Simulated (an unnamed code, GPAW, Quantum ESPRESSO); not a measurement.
# Monolayer ZrCl: surface electronic structure, part 2 of 3

Aim: the bands that angle-resolved photoemission would see on monolayer ZrCl, and the vacuum level.

unnamed code, Quantum ESPRESSO 7.5 and GPAW 26.7.0; DFT, LDA, plane-wave PAW, default files, scalar-relativistic (the session's first sound run).

So far, work function, upper face (eV): step 3 (relaxation) 4.61.

### Step 4. Layer-resolved bands, DOS and potential

The main run: bands along the zone's path, the projected DOS and the planar potential.

Contents of input.yaml:

```yaml
crystal:
  lattice:
    - [3.3472110488, -3.0e-10, 0.0]
    - [-1.6736055242, 2.8987698003, 0.0]
    - [0.0, 0.0, 21.1054673238]
  atoms:
    - { symbol: Cl, position: [0.3333333333, 0.6666666667, 0.6398380925] }
    - { symbol: Zr, position: [0.6666666667, 0.3333333333, 0.5579033616] }
    - { symbol: Zr, position: [0.3333333333, 0.6666666667, 0.4420966384] }
    - { symbol: Cl, position: [0.6666666667, 0.3333333333, 0.3601619075] }
kpoints:
  mp_grid: { grid: [12, 12, 1] }
scf:
  occupations: { method: fermi_dirac, width: 0.05 }
  n_extra_bands: 8
hamiltonian:
  xc: lda
  pseudopotentials: { kind: paw }
output:
  forces: true
  write_potential: true
  volumetric_format: []
  efg: { contact_densities: true }
  dos:
    projected: true
    de: 0.05
    e_range: [-30, 12]
    method: { smearing: { sigma: 0.15, scheme: gaussian } }
  eigenstates:
    kpoints:
      - [0.33333333, 0.33333333, 0.0]
      - [0.31666667, 0.31666667, 0.0]
      - [0.3, 0.3, 0.0]
      - [0.28333333, 0.28333333, 0.0]
      - [0.26666667, 0.26666667, 0.0]
      - [0.25, 0.25, 0.0]
      # [... 40 more points ...]
      - [0.36666667, 0.26666667, 0.0]
      - [0.35, 0.3, 0.0]
    e_range: [-8.0, 4.0]
    unfold:
      supercell_matrix: [[1, 0, 0], [0, 1, 0], [0, 0, 1]]
      layers:
        axis: 3
        edges: [0.170638, 0.430903, 0.569097, 0.570742, 0.829362]
```

Command:

```console
> dft run input.yaml --threads 8 --pin off --max-ram 14336MiB --backend cpu --events-out ev --progress --plain --runs-dir out
```

Run time: 2.7 s. Hardware: 8 threads of AMD EPYC 7B13 (Zen 3), shared host; peak memory 0.79 GiB; 15 s of CPU time.

This step gave:

| Quantity | Value |
| --- | --- |
| free energy | -10248.2193 eV |
| energy at zero smearing | -10248.2091 eV |
| share of occupied states in no projected shell | 0.0075 of the occupied states in the window |
| DOS at the Fermi level | 2.357 states/eV/cell |

A(k,E), total over k along the path and E. Zero: Fermi level.

Ten even steps from '0' (0.0 eV⁻¹) to '9' (6.0 eV⁻¹), each cell a mean:
```
013420135676667653364000000000
000135411100000112420000000000
000000244100000034100011000000
110000002453234531222222222211
443222222347984322000122222344
001220001454345410022100000000
000012344200000144310000000000
444444320000000001221000001244
222221222211011222221244555422
112222211112221101134543332111
000000112222222222110000000000
000000000000000000000000000000
000000000000000000000000000000
000000000001110000000000000000
000000014579997544210000000000
000002442441013422345555420000
333454124200000142001111256433
467655651000000015655544445764
741135444433223444541000000137
344420000012222100024421234543
000000000000000000000133321000
000000000000000000000000000000
```
Columns: k along the path (Å⁻¹) from 0 to 2.96; rows upwards: E (eV) from -7.7 to 3.07.

A(k,E), top over k along the path and E. Zero: Fermi level.

Values in eV⁻¹, 12 rows by 16 columns, each cell a mean:
```
0.10 0.35 0.43 0.35 0.48 0.68 0.60 0.66 0.61 0.46 0.52 0.09 0.03 0.04 0.06 0.08
0.06 0.05 0.07 0.23 0.37 0.23 0.09 0.14 0.35 0.33 0.17 0.19 0.20 0.19 0.10 0.06
0.42 0.39 0.24 0.21 0.23 0.53 0.80 0.71 0.29 0.17 0.12 0.19 0.20 0.22 0.34 0.41
0.06 0.08 0.22 0.30 0.34 0.20 0.07 0.11 0.32 0.33 0.17 0.04 0.03 0.03 0.04 0.06
0.28 0.30 0.29 0.24 0.20 0.18 0.13 0.16 0.19 0.21 0.28 0.24 0.27 0.30 0.34 0.28
0.05 0.07 0.11 0.14 0.17 0.21 0.25 0.23 0.19 0.15 0.18 0.25 0.23 0.18 0.07 0.05
0.02 0.02 0.02 0.03 0.04 0.06 0.08 0.07 0.05 0.04 0.03 0.03 0.03 0.02 0.02 0.02
0.03 0.03 0.04 0.07 0.28 0.84 1.51 1.16 0.58 0.24 0.11 0.08 0.07 0.05 0.03 0.03
0.14 0.17 0.61 0.95 1.18 1.09 0.44 0.78 1.19 0.88 0.94 0.97 0.97 0.88 0.22 0.14
1.63 1.76 1.38 1.49 1.02 0.21 0.11 0.14 0.52 1.43 1.02 0.91 0.90 1.02 1.70 1.64
1.16 0.98 0.92 0.43 0.42 0.70 0.75 0.74 0.58 0.37 0.87 0.83 0.57 0.70 0.94 1.15
0.06 0.07 0.05 0.03 0.03 0.03 0.04 0.04 0.03 0.03 0.05 0.20 0.47 0.34 0.12 0.06
```
Columns: k along the path (Å⁻¹) from 0 to 2.96; rows upwards: E (eV) from -7.7 to 3.07.

A(k,E), middle over k along the path and E. Zero: Fermi level.

Values in eV⁻¹, 12 rows by 16 columns, each cell a mean:
```
0.25 0.87 1.05 0.86 0.97 1.19 1.17 1.21 1.08 1.05 1.39 0.21 0.06 0.09 0.16 0.20
0.14 0.12 0.17 0.69 1.22 0.75 0.29 0.45 1.13 1.04 0.58 0.61 0.60 0.54 0.25 0.15
1.03 1.00 0.64 0.64 0.79 1.95 2.93 2.60 1.10 0.67 0.44 0.66 0.66 0.70 0.96 1.03
0.28 0.29 0.71 1.07 1.29 0.73 0.23 0.38 1.16 1.21 0.65 0.15 0.10 0.11 0.16 0.27
1.81 1.73 1.43 1.03 0.72 0.55 0.39 0.47 0.64 0.78 1.02 1.04 1.33 1.50 1.86 1.83
0.37 0.47 0.71 0.75 0.73 0.77 0.86 0.81 0.74 0.78 0.96 1.04 0.75 0.63 0.35 0.36
0.03 0.03 0.04 0.05 0.06 0.09 0.15 0.12 0.07 0.06 0.05 0.05 0.04 0.04 0.03 0.03
0.02 0.02 0.02 0.03 0.05 0.12 0.20 0.16 0.08 0.04 0.03 0.02 0.02 0.02 0.02 0.02
0.03 0.03 0.08 0.13 0.16 0.17 0.07 0.12 0.17 0.10 0.10 0.10 0.10 0.10 0.04 0.03
0.23 0.26 0.24 0.28 0.23 0.07 0.04 0.05 0.14 0.30 0.22 0.22 0.22 0.22 0.26 0.23
0.12 0.10 0.10 0.07 0.14 0.29 0.34 0.32 0.22 0.09 0.12 0.10 0.06 0.07 0.10 0.12
0.01 0.01 0.01 0.01 0.01 0.01 0.02 0.02 0.01 0.01 0.01 0.03 0.06 0.04 0.02 0.01
```
Columns: k along the path (Å⁻¹) from 0 to 2.96; rows upwards: E (eV) from -7.7 to 3.07.

Peaks of A(k,E) at the labelled points: for each region the eleven nearest the zero at most, each over 6 % of that point's highest, and the highest may be left out; weight and spread sum the levels within three half widths or 0.3 eV, so near peaks share levels. Peaks of the spectral function, the first 40 of 65 rows:

```csv
point,weight on,E (eV),A (1/eV),weight near the peak,rms spread of levels (eV)
K,total,-6.28,5.843,2,0.042
K,total,-5.88,6.914,2,0
K,total,-5.26,6.53,2,0
K,total,-1.38,3.307,1,0
K,total,-0.68,6.415,2,0
K,total,1.06,4.783,2,0.059
K,top,-6.28,2.771,0.949,0.042
K,top,-5.88,3.313,0.961,0
K,top,-5.26,2.973,0.91,0
K,top,-1.36,0.315,0.092,0
K,top,-0.68,0.772,0.239,0
K,top,1.08,1.091,0.445,0.059
K,middle,-6.28,0.294,0.1,0.042
K,middle,-5.24,0.552,0.171,0
K,middle,-1.38,2.629,0.801,0
K,middle,-0.68,4.798,1.499,0
K,middle,1,2.604,1.068,0.059
Γ,total,-6.42,3.543,2,0.147
Γ,total,-6.14,3.546,2,0.147
Γ,total,-3.98,11.83,4,0.028
Γ,total,-2.2,3.288,1,0
Γ,total,-1.4,3.293,1,0
Γ,total,0.7,8.122,3,0.058
Γ,total,1.08,7.147,3,0.132
Γ,total,2.94,7.072,4,0.143
Γ,top,-6.42,1.371,0.811,0.147
Γ,top,-6.14,1.502,0.811,0.147
Γ,top,-3.98,5.552,1.88,0.028
Γ,top,-2.2,0.551,0.163,0
Γ,top,-1.4,0.659,0.199,0
Γ,top,0.7,1.434,0.55,0.06
Γ,top,1.08,1.143,0.527,0.137
Γ,top,2.94,1.693,1.041,0.142
Γ,middle,-6.42,0.771,0.362,0.142
Γ,middle,-6.14,0.513,0.362,0.142
Γ,middle,-3.98,0.696,0.229,0.027
Γ,middle,-2.2,2.174,0.671,0
Γ,middle,-1.4,1.937,0.59,0
Γ,middle,0.7,5.111,1.85,0.056
Γ,middle,1.08,4.713,1.892,0.127
```

The DOS has structure finer than the step of the table below, so its rows give means over 1 eV, whole bins alone (the curve runs from -29.3 to 2.83 eV). Peaks (eV: height): total -26.8: 20.4, -16.6: 8.09, -5.4: 9.83, -1.1: 4.43; Cl 3p -6.5: 3.70, -5.4: 8.02, -4.6: 3.76; Zr 4d -5.4: 1.16, -1.1: 3.65, 0.1: 2.22, 1.2: 3.08; Zr 5s -17.0: 0.309, -5.5: 0.357, -1.9: 0.863, 0.0: 0.116; Zr 5p* -16.6: 0.104, -5.4: 0.145, -1.4: 0.186, 0.7: 0.220.

* holds the states left over by the projection beside any projected weight of its own. DOS against E, zero at the Fermi level; means over each step; values in states/eV/cell:

```csv
E (eV),total,Cl 3p,Zr 4d,Zr 5s,Zr 5p*,Cl 3s,Zr 4p
-28,0.112,9.2e-4,8.4e-4,6.9e-4,0,8.2e-4,0.109
-27,11.8,0.0654,0.0728,0.0543,0,0.0353,11.5
-26,0.130,4.0e-4,3.7e-4,1.7e-4,0,7.2e-5,0.129
-25,0,0,0,0,0,0,0
-24,0,0,0,0,0,0,0
-23,0,0,0,0,0,0,0
-22,0,0,0,0,0,0,0
-21,0,0,0,0,0,0,0
-20,0,0,0,0,0,0,0
-19,0,0,0,0,0,0,0
-18,1.7e-4,0,0,2.2e-5,2.4e-6,1.4e-4,0
-17,3.22,0.0136,0.158,0.171,0.0481,2.82,0
-16,0.783,0.00238,0.0521,0.00926,0.00972,0.709,0
-15,0,0,0,0,0,0,0
-14,0,0,0,0,0,0,0
-13,0,0,0,0,0,0,0
-12,0,0,0,0,0,0,0
-11,0,0,0,0,0,0,0
-10,0,0,0,0,0,0,0
-9,0,0,0,0,0,0,0
-8,0,0,0,0,0,0,0
-7,1.23,1.01,0.148,0.0579,0.0164,0.00208,0
-6,4.06,3.26,0.471,0.226,0.0556,0.0477,0
-5,5.03,4.18,0.592,0.129,0.0646,0.0661,0
-4,1.67,1.44,0.210,0.00822,0.0148,0.00142,0
-3,1.2e-4,4.2e-5,0,5.9e-5,8.3e-6,0,0
-2,1.48,0.257,0.691,0.447,0.0742,0.0115,0
-1,3.83,0.327,3.14,0.200,0.153,0.0148,0
0,1.74,0.0547,1.55,0.0659,0.0645,0.00649,0
1,3.02,0.209,2.61,0.0557,0.137,0.00274,0
2,1.47,0.143,1.23,0.0159,0.0689,0.00895,0
```

Simulated valence spectra by photon energy, shown to 13 eV, since a deeper line would dwarf them at some energies; the 100 % can be that line's tail at the edge; this run's widths, added to any smearing of the DOS itself: Gaussian 0.45 eV, Lorentzian 0.05 eV plus 0.03 an eV of depth. Intensity against binding energy, zero at the Fermi level; values in % of the maximum within 13 eV:

```csv
binding energy (eV),21.2 eV,40.8 eV,60 eV,1486.7 eV,9251.7 eV
-1.0,0.642,0.677,0.433,0.886,1.42
-0.5,1.63,1.74,0.832,1.80,2.11
0.0,20.6,22.8,7.91,18.9,13.4
0.5,51.2,55.7,20.1,46.5,30.8
1.0,92.3,99.5,37.4,84.7,62.3
1.5,70.2,74.4,30.9,68.2,78.6
2.0,20.1,18.7,13.0,24.4,59.1
2.5,3.17,2.51,2.58,4.10,9.26
3.0,2.34,1.46,2.10,2.68,3.67
3.5,5.33,2.48,5.10,5.41,5.19
4.0,30.8,12.5,29.7,28.7,20.2
4.5,62.2,24.7,60.2,58.0,41.8
5.0,71.9,28.9,70.9,69.9,61.9
5.5,96.3,38.9,96.3,96.5,97.8
6.0,61.9,25.4,61.2,61.4,63.1
6.5,54.0,22.0,52.8,52.3,50.0
7.0,19.1,7.93,18.7,18.8,18.3
7.5,3.81,1.79,3.89,4.34,5.57
8.0,1.69,0.949,1.84,2.36,3.91
8.5,1.03,0.699,1.22,1.79,3.52
9.0,0.712,0.587,0.933,1.55,3.47
9.5,0.526,0.532,0.780,1.45,3.57
10.0,0.407,0.507,0.697,1.43,3.78
10.5,0.326,0.501,0.658,1.46,4.09
11.0,0.267,0.511,0.651,1.53,4.50
11.5,-,0.533,0.672,1.66,5.05
12.0,-,0.569,0.721,1.84,5.77
12.5,-,0.622,0.807,2.09,6.75
```

Maxima picked by a test of local sharpness, so broad peaks and shoulders can be missing; peaks within 0.45 eV of a curve's cut are left out. Valence peaks, by row:

```csv
photon energy (eV),binding energy (eV),height (% of the maximum within 13 eV),main shell,its share (%)
21.2,5.4,100,Cl 3p,82.12
21.2,1.05,92.86,Zr 4d,92.97
40.8,26.95,292.2,Zr 4p,99.43
40.8,16.65,31.07,Cl 3s,81.03
40.8,5.4,40.36,Zr 4d,49.92
40.8,1.05,100,Zr 4d,97.84
60,26.95,136.7,Zr 4p,98.69
60,16.65,73.1,Cl 3s,96.61
60,5.4,100,Cl 3p,90.22
60,1.1,37.78,Zr 4d,77.6
1487,26.95,704.5,Zr 4p,99.54
1487,16.65,164.7,Cl 3s,95.69
1487,5.4,100,Cl 3p,74.95
1487,1.05,85.44,Zr 4d,88.26
9252,26.95,2115,Zr 4p,99.59
9252,16.65,611.5,Cl 3s,97.05
9252,5.45,100,Cl 3p,46.02
9252,1.65,80.7,Zr 5s,65.02
```

The planar mean, electrostatic potential oscillates, so the rows of the table below give means over windows of 1 Å about each position, cut where the curve ends. Its maxima inside the range that stand out by 2 % of the span (Å: eV): 8.4: -4.49, 10.6: -0.0128, 12.8: -4.49. Its minima: 7.6: -8.83, 9.4: -16.6, 11.7: -16.6, 13.5: -8.83.

From the Fermi level. Table of planar mean, electrostatic potential by z; means over each step:

```csv
z (Å),"planar mean, electrostatic potential (eV)"
0,4.61
1,4.61
2,4.61
3,4.61
4,4.60
5,4.59
6,4.27
7,-1.99
8,-6.84
9,-12.6
10,-6.68
11,-5.16
12,-13.5
13,-6.59
14,-3.24
15,4.13
16,4.59
17,4.60
18,4.61
19,4.61
20,4.61
```

The intensity has structure finer than the step of the table below, so its rows give means over 2 eV, whole bins alone (the curve runs from -29.3 to 1.43 eV). Peaks (eV: height): Cl K-beta -5.4: 99.9; Cl K-beta, E along x -4.7: 89.9; Cl K-beta, E along y -4.7: 89.9; Cl K-beta, E along z -5.5: 157; Cl L2,3 -16.7: 99.9.

Shapes are the site's partial DOS without matrix elements, which overweights lines from ligand s bands. The intensity by emission energy less the core level's binding energy, zero at the Fermi level; means over each step; values in % of the unpolarised maximum:

```csv
emission energy less the core level's binding energy (eV),Cl K-beta,"Cl K-beta, E along x","Cl K-beta, E along y","Cl K-beta, E along z","Cl L2,3",Zr L-beta2
-28,0.472,0.405,0.405,0.607,0.459,1.08
-26,0.467,0.438,0.438,0.526,0.430,1.09
-24,0.170,0.165,0.165,0.180,0.281,0.533
-22,0.165,0.163,0.163,0.169,0.505,0.536
-20,0.204,0.202,0.202,0.206,1.38,0.833
-18,0.325,0.325,0.325,0.327,18.6,2.46
-16,0.483,0.472,0.472,0.505,45.8,3.76
-14,0.562,0.562,0.562,0.562,2.22,1.59
-12,0.958,0.965,0.965,0.945,0.647,1.59
-10,2.13,2.18,2.18,2.03,0.318,2.63
-8,11.1,12.7,12.7,8.08,0.231,7.46
-6,76.5,67.4,67.4,94.9,2.01,24.0
-4,45.7,54.4,54.4,28.3,0.453,24.4
-2,9.59,8.76,8.76,11.3,0.465,62.5
0,4.14,3.62,3.62,5.15,0.248,59.1
```

Window up to 2.8 eV. Shell moments, by row:

```csv
element,shell,occupied states an atom,centre of occupied part (eV),rms width of occupied part (eV),centre up to the window's top (eV),rms width up to the window's top (eV)
Cl,3s,1.858,-16.32,2.603,-16.13,3.205
Cl,3p,5.293,-5.336,2.158,-5.011,2.583
Zr,5s,0.6612,-6.077,6.682,-5.336,6.711
Zr,4p,5.883,-26.96,0.2362,-26.96,0.2362
Zr,5p*,0.2292,-4.583,5.043,-1.941,4.921
Zr,4d,3.078,-2.878,4.216,-0.812,3.754
```

The broadened DOS, unweighted empty DOS by E, zero at the Fermi level; read off at these points:

```csv
E (eV),"broadened DOS, unweighted empty DOS (states/eV/cell)"
-0.93,2.0e-5
-0.82,1.5e-4
-0.72,9.1e-4
-0.62,0.00445
-0.53,0.0178
-0.42,0.0584
-0.33,0.158
-0.23,0.352
-0.12,0.656
-0.03,1.03
0.07,1.41
0.17,1.70
0.28,1.90
0.38,2.05
0.47,2.22
0.57,2.43
0.68,2.65
0.78,2.85
0.88,3.01
0.97,3.12
1.07,3.17
1.18,3.16
1.27,3.06
1.38,2.84
1.48,2.53
1.57,2.17
1.68,1.81
1.77,1.52
1.88,1.34
1.98,1.27
2.08,1.30
2.17,1.39
2.27,1.54
```

The spectra weight each projected shell by its atomic cross section (Dirac–Hartree–Slater) and angular factor, for unpolarised light with the analyser at 90° from the beam. Broadening, on top of any smearing of the DOS itself: a Gaussian of 0.45 eV and a Lorentzian of 0.05 eV plus 0.03 times the binding energy (full widths), Fermi edge at 77 K. Each atom is damped by exp[−depth/(λ cos θ)], θ = 0° from the normal, λ from the universal curve. Curves are cut 10 eV under the photon energy, above any shell that the free atom's threshold puts out of reach, or at the lower edge of the window: 11.2 eV at 21.2 eV, 29.3 eV at 40.8 eV, 29.3 eV at 60 eV, 29.3 eV at 1486.7 eV and 29.3 eV at 9251.7 eV. A star in tables and legends marks shells that hold the states left over by the projection (0.8 % of the filled ones), a stand-in for orbitals that the files don't project on. Dipole terms alone, which is rough above 3 keV; no background, satellites or final-state effects.

Share of each shell in the spectrum's area (%), by photon energy:

```csv
shell,21.2 eV,40.8 eV,60 eV,1486.7 eV,9251.7 eV
Cl 3s,0.0,4.6,16.8,12.7,17.6
Cl 3p,53.6,5.4,34.0,9.6,2.2
Zr 5s,0.1,0.3,0.7,0.8,2.6
Zr 4p,0.0,65.2,39.0,68.6,76.1
Zr 4d,46.3,24.4,9.5,8.2,1.4
```

Regions along c: top from 12.0 to 17.5 Å, middle from 9.1 to 12.0 Å. The top region's edge passes close to a layer, so the weights are only a guide.

States with weight above 0.08 nearest the zero at K of the zone, within the window kept, -6.9 to 3.1 eV (levels that the program groups as degenerate share a row):

```csv
E (eV),"weight, total","weight, top","weight, middle"
-6.32,1.00,0.47,0.06
-6.24,1.00,0.48,0.04
-5.88,2.00,0.96,0.08
-5.25,2.00,0.91,0.17
-1.37,1.00,0.09,0.80
-0.67,2.00,0.24,1.50
0.98,1.00,0.20,0.58
1.10,1.00,0.25,0.49
```

States with weight above 0.08 nearest the zero at Γ of the zone, within the window kept, -6.9 to 3.1 eV (levels that the program groups as degenerate share a row):

```csv
E (eV),"weight, total","weight, top","weight, middle"
-6.43,1.00,0.38,0.23
-6.13,1.00,0.43,0.14
-4.00,2.00,0.93,0.13
-3.95,2.00,0.95,0.10
-2.19,1.00,0.16,0.67
-1.40,1.00,0.20,0.59
0.68,2.00,0.33,1.29
0.80,1.00,0.22,0.56
1.08,2.00,0.31,1.33
2.93,2.00,0.47,1.03
```

States with weight above 0.08 nearest the zero at M of the zone, within the window kept, -6.9 to 3.1 eV (levels that the program groups as degenerate share a row):

```csv
E (eV),"weight, total","weight, top","weight, middle"
-6.78,1.00,0.48,0.03
-5.47,1.00,0.43,0.13
-5.36,1.00,0.45,0.10
-4.62,1.00,0.47,0.05
-4.54,1.00,0.48,0.04
-1.69,1.00,0.19,0.60
-1.24,1.00,0.18,0.62
-1.12,1.00,0.10,0.79
0.80,1.00,0.19,0.62
1.60,1.00,0.19,0.60
```

The largest force component on a free atom is 0.080 eV/Å. The relaxation held a dispersion term that this run leaves out, so the two needn't agree; the term doesn't enter the levels. At the Fermi level the DOS is 2.36 states/eV a cell, and on the broadened curves Zr 4d holds 89 % of the total there.

### Step 5. The same cell in Quantum ESPRESSO

This step: DFT, LDA, plane waves, ultrasoft GBRV pseudopotentials, scalar-relativistic (Quantum ESPRESSO 7.5).

The main run's cell is run in Quantum ESPRESSO, with other potentials, to see which digits hang on the program.

Contents of scf.in:

```
&control
  calculation = 'scf'
  prefix = 'pes'
  outdir = './tmp'
  pseudo_dir = './pp'
  tprnfor = .true.
/
&system
  ibrav = 0
  nat = 4
  ntyp = 2
  ecutwfc = 40.0
  ecutrho = 200.0
  occupations = 'smearing'
  nbnd = 27
  smearing = 'fd'
  degauss = 0.00367
/
&electrons
  conv_thr = 4e-09
  mixing_beta = 0.3
  electron_maxstep = 120
  mixing_mode = 'local-TF'
/
ATOMIC_SPECIES
Cl 35.4500 cl_lda_v1.4.uspp.F.UPF
Zr 91.2240 zr_lda_v1.uspp.F.UPF
CELL_PARAMETERS angstrom
 3.347211049 -0.000000000 0.000000000
 -1.673605524 2.898769800 0.000000000
 0.000000000 0.000000000 21.105467324
ATOMIC_POSITIONS crystal
Cl 0.333333333 0.666666667 0.639838093
Zr 0.666666667 0.333333333 0.557903362
Zr 0.333333333 0.666666667 0.442096638
Cl 0.666666667 0.333333333 0.360161907
K_POINTS automatic
12 12 1 0 0 0
```

Command:

```console
> OMP_NUM_THREADS=1 mpirun -n 8 pw.x -nk 8 -in scf.in > scf.out
```

Numbers from this step:

```
free energy  : -3612.9627 eV
Fermi energy : 1.772 eV
```

[end of part 2 of 3]

[Logs are printed without paths, hosts, clocks, repeated set-up lines and the standing remarks that a program may print on its own settings, such as how far it seeks lower states.]

[Hosts, paths, dates, database ids (printed as entryN), source tags and the programs' standing remarks are cut or masked in the printed files.]

[Maps of the electrostatic potential energy from the unnamed code leave out the sawtooth potential of an applied field or a dipole correction, so their vacuum need not be flat; work functions include it.]
